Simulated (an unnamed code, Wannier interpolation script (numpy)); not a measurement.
**VIr: Hall response under strain**

How sensitive is the Hall response of VIr to the lattice?

Program: the unnamed code. Level of theory: PBE, plane waves, spinors with spin–orbit coupling; Wannier interpolation. Results are calculated unless marked as measured.

## 1. Set-up

The structure is tetragonal, space group P4/mmm (No. 123). The conventional cell has a = 2.770 Å, b = 2.770 Å, c = 3.651 Å, α = 90.00°, β = 90.00°, γ = 90.00°. V has 8 Ir at 2.68 Å and 4 V at 2.77 Å nearest. Nearest to Ir lie 8 V at 2.68 Å and 4 Ir at 2.77 Å. Farther neighbours are not listed.

Coordinates:

```cif
data_structure
_symmetry_space_group_name_H-M 'P4/mmm'
_symmetry_Int_Tables_number 123
_cell_length_a 2.7697
_cell_length_b 2.7697
_cell_length_c 3.6510
_cell_angle_alpha 90.000
_cell_angle_beta 90.000
_cell_angle_gamma 90.000
_cell_volume 28.01
loop_
_atom_site_label
_atom_site_type_symbol
_atom_site_symmetry_multiplicity
_atom_site_Wyckoff_symbol
_atom_site_fract_x
_atom_site_fract_y
_atom_site_fract_z
_atom_site_occupancy
V1 V 1 d 0.50000 0.50000 0.50000 1
Ir1 Ir 1 a 0.00000 0.00000 0.00000 1
```

The cell is taken from the Crystallography Open Database. 

## 2. SCF on spinors, the unnamed code

Without spin–orbit coupling the spin Hall conductivity of a non-magnetic crystal vanishes, so the run uses two-component states. It also sets the energy scale for the windows of the Wannier step. A path through the zone is solved too, as a test for the model.

Input file input.yaml:

```yaml
crystal:
  lattice:
    - [2.7697372619, 0.0, 0.0]
    - [0.0, 2.7697372619, 0.0]
    - [0.0, 0.0, 3.651]
  atoms:
    - { symbol: V, position: [0.5, 0.5, 0.5] }
    - { symbol: Ir, position: [0.0, 0.0, 0.0] }
kpoints:
  mp_grid: { grid: [8, 8, 6] }
  band_path:
    path:
      - [0.0, 0.0, 0.0]
      - [0.0, 0.5, 0.0]
      - [0.5, 0.5, 0.0]
      - [0.0, 0.0, 0.0]
      - [0.0, 0.0, 0.5]
      - [0.0, 0.5, 0.5]
    npoints: 15
scf:
  occupations: { method: fermi_dirac, width: 0.05 }
  n_extra_bands: 24
  max_iter: 120
hamiltonian:
  xc: pbe
magnetization:
  noncollinear: true
  spin_orbit: true
output:
  write_bands: true
  eigenvalues: true
checkpoint:
  write: ck
```

On the command line:

```
> dft run input.yaml --threads 4 --pin off --max-ram 9216MiB --backend cpu --events-out ev --progress --plain --runs-dir out
```

Numbers of over 12 decimals in the logs are rounded to 6 here.

The program printed:

```text
scf.n_extra_bands = 24 over 30 filled bands (N_el = 30.0): the run solves 54 bands
Engine: dft, x86_64-unknown-linux-gnu
Pseudopotentials: kind: paw_fr
Pseudopotential: V, paw_fr, valence charge 13, recommended cutoff 420 eV (normal), V.paw#standard-fr
Pseudopotential: Ir, paw_fr, valence charge 17, recommended cutoff 420 eV (normal), Ir.paw#standard-fr
Functional definition: PBE
[...]
k-point 0: bands = [... 26 lower, 20.3010, 20.3010, 20.7971, 20.7971, 22.1045, 22.1045, 23.2771, 23.2771, ... 20 higher]
  k-point 1: bands = [... 26 lower, 20.0966, 20.0966, 20.8335, 20.8335, 21.8132, 21.8132, 22.9857, 22.9857, ... 20 higher]
  k-point 2: bands = [... 26 lower, 19.6368, 19.6368, 20.5158, 20.5158, 21.0137, 21.0137, 21.8134, 21.8134, ... 20 higher]
  k-point 59: bands = [... 26 lower, 19.5122, 19.5122, 20.1615, 20.1615, 22.1588, 22.1588, 22.6704, 22.6704, ... 20 higher]
[key lines of the parts left out:]
SCF converged after 9 iterations
Magnetization: |M| = 0.0000 μB,  M = (+0.0000, +0.0000, +0.0000) μB
Free energy (F): -14880.690323 eV
Fermi energy:    20.902153 eV
```

Wall time 4.3 s (4 threads of AMD EPYC 9R14 (Zen 4), shared host); peak memory 0.61 GiB.

This step gave:

| Property | Result |
| --- | --- |
| Fermi energy | 20.90 eV |

The run, held to time reversal, converged; its Fermi energy lies at 20.90 eV on this program's zero.

## 3. The Wannier set

The dense sums are done on a tight-binding model made from this coarse mesh. The frozen window covers the Fermi energy, where the model has to be best; the outer window reaches high to give the trial orbitals states to project on.

Trial orbitals: V 4s, V 4p, V 3d, Ir 6s, Ir 6p and Ir 5d (36 spinor functions). The windows are counted from the Fermi energy of the run before: outer to 42.8 eV above it, frozen to 3.0 eV.

input.yaml, the sections that differ from step 2:

```yaml
kpoints:
  mp_grid: { grid: [8, 8, 6] }
checkpoint:
  read: ck
output:
  wannier:
    kmesh: [5, 5, 4]
    projections:
      - { species: V, l: s, shell: 4 }
      - { species: V, l: p, shell: 4 }
      - { species: V, l: d, shell: 3 }
      - { species: Ir, l: s, shell: 6 }
      - { species: Ir, l: p, shell: 6 }
      - { species: Ir, l: d, shell: 5 }
    seedname: w
    disentanglement: { window: [11.78, 63.72], frozen_window: [11.78, 23.9] }
# crystal, scf, hamiltonian, magnetization: as in step 2
```

The program printed:

```text
V: the file doesn't list 4p, so it is added from the neutral free atom; the dataset's partial waves leave at most 5.0e-3 of an orbital's norm unspanned inside its sphere
Ir: the file doesn't list 6p, so it is added from the neutral free atom; the dataset's partial waves leave at most 2.8e-2 of an orbital's norm unspanned inside its sphere
[...]
Crystal: 2 atoms, lattice volume = 28.008 Å³
[...]
k-point 0: bands = [... 26 lower, 20.3010, 20.3010, 20.7971, 20.7971, 22.1045, 22.1045, 23.2771, 23.2771, ... 20 higher]
  k-point 1: bands = [... 26 lower, 20.0966, 20.0966, 20.8335, 20.8335, 21.8133, 21.8133, 22.9857, 22.9857, ... 20 higher]
  k-point 2: bands = [... 26 lower, 19.6367, 19.6367, 20.5158, 20.5158, 21.0137, 21.0137, 21.8134, 21.8134, ... 20 higher]
  k-point 59: bands = [... 26 lower, 19.5122, 19.5122, 20.1615, 20.1615, 22.1588, 22.1588, 22.6704, 22.6704, ... 20 higher]
[key lines of the parts left out:]
SCF converged after 3 iterations
Magnetization: |M| = 0.0000 μB,  M = (+0.0000, +0.0000, +0.0000) μB
Free energy (F): -14880.690323 eV
Fermi energy:    20.902145 eV
```

It took 14 s on 4 threads; peak memory 0.9 GiB.

The run wrote the overlaps, projections and energies for the next step.

## 4. Berry-phase sums

Now the model is summed over the zone. Several meshes show the convergence; the finer ones use the symmetry of the state to skip equivalent points.

A script picks the subspace from the projections, lowers the spread by a short descent, and takes spin and orbital operators from the orthonormalised projections. Pairs of states closer than 0.02 eV are damped in the spin and orbital sums (the key broadening serves the optics alone). Meshes are rounded to multiples of the Wannier mesh, and the results are averaged over the point group, which imposes its zeros and equalities. The tops of the windows are set anew from the energies on the Wannier mesh. 

Input file berry.in:

```
seed = w
model = projections
fermi_energy = 20.90215
temperature = 100
threads = 4
electrons = 14
meshes = 20 20 16  40 40 32  65 65 52
reduce_mesh = true
outer_window = 11.78 62.69
frozen_window = 11.78 23.90
subspace_iterations = 15
spread_steps = 150
start = atomic
broadening = 0.2
bands_file = bands.tsv
path = 0 0 0  0 0.5 0  0.5 0.5 0  0 0 0  0 0 0.5  0 0.5 0.5
check_window = 1.5
```

On the command line:

```
> python berry.py berry.in
```

The program printed:

```text
Wannier interpolation of Berry-phase quantities

 bands 88, functions 36, k-points 100 (5 5 4), neighbours 6
 states in the outer window: 64 to 70; frozen: 20 to 24
 subspace: Omega_I = 28.2765 A^2 after 15 iterations; least singular value of the projections 4.22e-02; spread descent 150 steps; share on the trial orbitals 0.9895
 total spread 36.1125 A^2
   n      centre (A)                     spread (A^2)
   1    1.4287    0.7256    1.8228     1.1289
   2    1.4098    2.0554    1.8288     1.1393
   3    1.3842    1.3857    2.5145     1.1148
   4    1.3846    1.3856    1.1362     1.1222
   5    0.7129    1.3336    1.8231     1.1524
   6    0.7175    1.4113    1.8279     1.1445
[...]
sums are averaged over 32 operations of the point group (16 with time reversal)
 Fermi level of the model for 14 electrons at 100 K: 20.9154 eV (+13 meV from the typed one)

 bands on the path within 1.5 eV of the Fermi level: miss against the run's own, r.m.s. 16.6 meV, largest 103 meV (1086 levels)
 model ready after 18 s

 anomalous Hall conductivity at the Fermi level (S/cm)
   mesh            T = 0: yz          zx          xy    |  T: yz          zx          xy       seconds   points summed
   20   20   16          0.0         0.0         0.0  |         0.0         0.0         0.0       3.1      6400
   40   40   32          0.0         0.0         0.0  |         0.0         0.0         0.0       3.7      7500
   65   65   52          0.0         0.0         0.0  |         0.0         0.0         0.0       9.1     19600
 mesh 20 20 16: spin Hall z:xy x:yz y:zx      61.6     241.4     196.4; orbital    4804.9    4542.5    3465.4; Nernst   0.000   0.000   0.000
 mesh 40 40 32: spin Hall z:xy x:yz y:zx      50.3     255.6     215.0; orbital    4809.1    4545.0    3447.2; Nernst   0.000   0.000   0.000
 mesh 65 65 52: spin Hall z:xy x:yz y:zx      50.2     249.6     203.8; orbital    4818.7    4539.2    3456.9; Nernst   0.000   0.000   0.000
 largest part removed by the averaging on the shifted mesh 20 20 16 (noise of model and mesh): ahc 7, shc 39, ohc 57

 at the Fermi level, T = 100 K: states below 14.003, density of states 2.201 /eV a cell
[...]
plasma energies xx yy zz (eV):    6.620    6.620    6.460
[...]
spin Hall conductivity ((hbar/e) S/cm); rows current, columns field
   x         0.0        0.0        0.0
             0.0        0.0      249.6
             0.0     -203.8        0.0
   y         0.0        0.0     -249.6
             0.0        0.0        0.0
           203.8        0.0        0.0
   z         0.0       50.2        0.0
           -50.2        0.0        0.0
             0.0        0.0        0.0
 orbital (atom-centred) Hall conductivity ((hbar/e) S/cm); rows current, columns field
   x         0.0        0.0        0.0
             0.0        0.0     4539.2
             0.0    -3456.9        0.0
   y         0.0        0.0    -4539.2
             0.0        0.0        0.0
          3456.9        0.0        0.0
   z         0.0     4818.7        0.0
         -4818.7        0.0        0.0
             0.0        0.0        0.0
[...]
done after 34 s
```

Wall time 34 s (4 threads); peak memory 0.44 GiB.

The model follows the run's bands within 1.5 eV of the Fermi energy to 17 meV r.m.s. and 103 meV at worst, inside the 50 and 400 meV that were set as limits.

On the meshes from coarse to fine the spin Hall component z:xy at 100 K reads 62, 50 and 50 (hbar/e) S/cm. The last step changes it by under 1 %.

T = 100 K, mesh [65, 65, 52]. Table of spin Hall conductivity by shift of the Fermi energy, zero at the neutral filling; values in (hbar/e) S/cm:

```
shift of the Fermi energy (eV)   z:xy  x:yz  y:zx
                         -1.50   72.4   579   606
                         -1.35  -27.6   532   552
                         -1.20  -69.7   546   567
                         -1.05    318   464   546
                         -0.95    246   420   453
                         -0.80   -110   454   582
                         -0.65   -182   371   717
                         -0.50  -59.6   319   629
                         -0.35   -0.8   321   509
                         -0.20   82.4   348   387
                         -0.05   76.2   287   269
                          0.00   50.2   250   204
                          0.05    6.8   248   129
                          0.20   54.1   199   149
                          0.35    182   194   141
                          0.50    347   211   136
                          0.65    419   297   160
                          0.80    566   221     4
                          0.95    352   305   102
                          1.05    371   416   230
                          1.20    445   434   276
                          1.35    714   439   354
                          1.50    685   414   391
```

## 5. SCF on spinors, the unnamed code

The cell is changed (axial strain -0.040, counted from the unstrained cell), and the chain is run anew.

The cell differs from the one that the last finished run ended in (a 2.770 → 2.827 Å, b 2.770 → 2.827 Å, c 3.651 → 3.505 Å).

input.yaml, the sections that differ from step 3:

```yaml
crystal:
  lattice:
    - [2.82685126, 0.0, 0.0]
    - [0.0, 2.82685126, 0.0]
    - [0.0, 0.0, 3.50496]
  atoms:
    - { symbol: V, position: [0.5, 0.5, 0.5] }
    - { symbol: Ir, position: [0.0, 0.0, 0.0] }
kpoints:
  mp_grid: { grid: [7, 7, 6] }
  band_path:
    path:
      - [0.0, 0.0, 0.0]
      - [0.0, 0.5, 0.0]
      - [0.5, 0.5, 0.0]
      - [0.0, 0.0, 0.0]
      - [0.0, 0.0, 0.5]
      - [0.0, 0.5, 0.5]
    npoints: 15
output:
  write_bands: true
  eigenvalues: true
checkpoint:
  write: ck
# scf, hamiltonian, magnetization: as in step 3
```

On the command line:

```
> dft run input.yaml --threads 4 --pin off --max-ram 9216MiB --backend cpu --events-out ev --progress --plain --runs-dir out
```

The program printed:

```text
[...]
Crystal: 2 atoms, lattice volume = 28.008 Å³
Basis set: ecut = 420 eV, 543 PW (Γ)
Bands: 54, of which v1, the nominal top of the filled ones, is band 30 counted from 1 (29 counted from 0)
Symmetry: 16 space group operations + 16 with time reversal
[...]
k-points: 40 of 294
Projection manifold: j_resolved (fully-relativistic pseudo-atomic orbitals)
[...]
k-point 0: bands = [... 26 lower, 20.2114, 20.2114, 20.8205, 20.8205, 22.2871, 22.2871, 23.2681, 23.2681, ... 20 higher]
  k-point 1: bands = [... 26 lower, 20.2256, 20.2256, 20.6015, 20.6015, 22.0647, 22.0647, 22.9796, 22.9796, ... 20 higher]
  k-point 2: bands = [... 26 lower, 19.7435, 19.7435, 20.6951, 20.6951, 21.0061, 21.0061, 21.9772, 21.9772, ... 20 higher]
  k-point 39: bands = [... 26 lower, 19.2043, 19.2043, 20.3687, 20.3687, 22.1730, 22.1730, 22.2684, 22.2684, ... 20 higher]
[key lines of the parts left out:]
SCF converged after 10 iterations
Magnetization: |M| = 0.0000 μB,  M = (+0.0000, +0.0000, +0.0000) μB
Free energy (F): -14880.607964 eV
Fermi energy:    21.016994 eV
```

It took 3.6 s on 4 threads; peak memory 0.59 GiB; 13 s of CPU time.

This step gave:

* Fermi energy: 21.02 eV

The run, held to time reversal, converged; its Fermi energy lies at 21.02 eV on this program's zero.

## 6. Wannier functions

The Wannier step is made anew for this run.

Trial orbitals: V 4s, V 4p, V 3d, Ir 6s, Ir 6p and Ir 5d (36 spinor functions). The windows are counted from the Fermi energy of the run before: outer to 42.8 eV above it, frozen to 3.0 eV.

input.yaml, the sections that differ from step 5:

```yaml
kpoints:
  mp_grid: { grid: [7, 7, 6] }
checkpoint:
  read: ck
output:
  wannier:
    kmesh: [5, 5, 4]
    projections:
      - { species: V, l: s, shell: 4 }
      - { species: V, l: p, shell: 4 }
      - { species: V, l: d, shell: 3 }
      - { species: Ir, l: s, shell: 6 }
      - { species: Ir, l: p, shell: 6 }
      - { species: Ir, l: d, shell: 5 }
    seedname: w
    disentanglement: { window: [11.8, 63.84], frozen_window: [11.8, 24.02] }
# crystal, scf, hamiltonian, magnetization: as in step 5
```

The program printed:

```text
[...]
Crystal: 2 atoms, lattice volume = 28.008 Å³
Basis set: ecut = 420 eV, 543 PW (Γ)
Bands: 54, of which v1, the nominal top of the filled ones, is band 30 counted from 1 (29 counted from 0)
Symmetry: 16 space group operations + 16 with time reversal
[...]
k-points: 40 of 294
Projection manifold: j_resolved (fully-relativistic pseudo-atomic orbitals)
[...]
k-point 0: bands = [... 26 lower, 20.2114, 20.2114, 20.8205, 20.8205, 22.2871, 22.2871, 23.2681, 23.2681, ... 20 higher]
  k-point 1: bands = [... 26 lower, 20.2256, 20.2256, 20.6015, 20.6015, 22.0646, 22.0646, 22.9796, 22.9796, ... 20 higher]
  k-point 2: bands = [... 26 lower, 19.7434, 19.7434, 20.6951, 20.6951, 21.0061, 21.0061, 21.9771, 21.9771, ... 20 higher]
  k-point 39: bands = [... 26 lower, 19.2043, 19.2043, 20.3687, 20.3687, 22.1730, 22.1730, 22.2684, 22.2684, ... 20 higher]
[key lines of the parts left out:]
SCF converged after 3 iterations
Magnetization: |M| = 0.0000 μB,  M = (+0.0000, +0.0000, +0.0000) μB
Free energy (F): -14880.607964 eV
Fermi energy:    21.016983 eV
```

It took 13 s on 4 threads; peak memory 0.9 GiB.

The run wrote the overlaps, projections and energies for the next step.

## 7. Berry-phase sums

The script again builds its own model from the overlaps and sums it.

Input file berry.in:

```
seed = w
model = projections
fermi_energy = 21.01699
temperature = 100
threads = 4
electrons = 14
meshes = 20 20 16  40 40 32  65 65 52
reduce_mesh = true
outer_window = 11.8 63.45
frozen_window = 11.8 24.02
subspace_iterations = 15
spread_steps = 150
start = atomic
l_leaves_out = 2 5  # p shells of the metals
broadening = 0.2
bands_file = bands.tsv
path = 0 0 0  0 0.5 0  0.5 0.5 0  0 0 0  0 0 0.5  0 0.5 0.5
check_window = 1.5
```

On the command line:

```
> python berry.py berry.in
```

The program printed:

```text
Wannier interpolation of Berry-phase quantities

 bands 86, functions 36, k-points 100 (5 5 4), neighbours 6
 states in the outer window: 64 to 68; frozen: 20 to 24
 subspace: Omega_I = 27.7958 A^2 after 15 iterations; least singular value of the projections 4.21e-02; spread descent 150 steps; share on the trial orbitals 0.9896
 total spread 34.8770 A^2
   n      centre (A)                     spread (A^2)
   1    0.7314    1.4164    1.7523     1.1055
   2    2.0956    1.4113    1.7525     1.1056
   3    1.4134    1.4134    2.4479     1.0770
   4    1.4135    1.4133    2.4476     1.0774
   5    2.0956    1.4111    1.7524     1.1048
   6    0.7312    1.4148    1.7526     1.1047
[...]
sums are averaged over 32 operations of the point group (16 with time reversal)
 Fermi level of the model for 14 electrons at 100 K: 21.0564 eV (+39 meV from the typed one)

 bands on the path within 1.5 eV of the Fermi level: miss against the run's own, r.m.s. 15.7 meV, largest 106 meV (1144 levels)
 model ready after 18 s

 anomalous Hall conductivity at the Fermi level (S/cm)
   mesh            T = 0: yz          zx          xy    |  T: yz          zx          xy       seconds   points summed
   20   20   16          0.0         0.0         0.0  |         0.0         0.0         0.0       3.2      6400
   40   40   32          0.0         0.0         0.0  |         0.0         0.0         0.0       3.7      7500
   65   65   52          0.0         0.0         0.0  |         0.0         0.0         0.0       9.2     19600
 mesh 20 20 16: spin Hall z:xy x:yz y:zx     127.2      39.6      77.6; orbital    4814.6    3345.3    2212.3; Nernst   0.000   0.000   0.000
 mesh 40 40 32: spin Hall z:xy x:yz y:zx     160.9     104.2     131.2; orbital    4986.4    3317.1    2015.5; Nernst   0.000   0.000   0.000
 mesh 65 65 52: spin Hall z:xy x:yz y:zx     175.4     110.6     121.3; orbital    4947.0    3338.0    2073.5; Nernst   0.000   0.000   0.000
 largest part removed by the averaging on the shifted mesh 20 20 16 (noise of model and mesh): ahc 5, shc 23, ohc 123

 at the Fermi level, T = 100 K: states below 14.004, density of states 2.515 /eV a cell
[...]
plasma energies xx yy zz (eV):    6.554    6.554    5.796
[...]
spin Hall conductivity ((hbar/e) S/cm); rows current, columns field
   x         0.0        0.0        0.0
             0.0        0.0      110.6
             0.0     -121.3        0.0
   y         0.0        0.0     -110.6
             0.0        0.0        0.0
           121.3        0.0        0.0
   z         0.0      175.4        0.0
          -175.4        0.0        0.0
             0.0        0.0        0.0
 orbital (atom-centred) Hall conductivity ((hbar/e) S/cm); rows current, columns field
   x         0.0        0.0        0.0
             0.0        0.0     3338.0
             0.0    -2073.5        0.0
   y         0.0        0.0    -3338.0
             0.0        0.0        0.0
          2073.5        0.0        0.0
   z         0.0     4947.0        0.0
         -4947.0        0.0        0.0
             0.0        0.0        0.0
[...]
done after 34 s
```

Run time: 34 s. Hardware: 4 threads; peak memory 0.46 GiB; 88 s of CPU time.

Counting electrons on the dense mesh moves the Fermi energy by +39 meV from the typed one; the mesh and smearing of the self-consistent run and the miss of the model all enter. All sums of the script use the moved value.

The model follows the run's bands within 1.5 eV of the Fermi energy to 16 meV r.m.s. and 106 meV at worst, inside the 50 and 400 meV that were set as limits.

On the meshes from coarse to fine the spin Hall component z:xy at 100 K reads 127, 161 and 175 (hbar/e) S/cm. The last step changes it by about 8 %.

[end of part 1 of 2]

[Logs and program files are shortened in this print: banners, set-up blocks, solver, clock and traceback lines can be left out without a mark of their own.]

[Logs are printed without paths, hosts, clocks, repeated set-up lines and the standing remarks that a program may print on its own settings, such as how far it seeks lower states.]

[Hosts, paths, dates, database ids (printed as entryN), source tags and the programs' standing remarks are cut or masked in the printed files.]

[Where a cell is said to come from a database of computed structures, the database is the Materials Project.]

[Lattice constants of own cells that a recipe calls measured were typed without a cited source.]
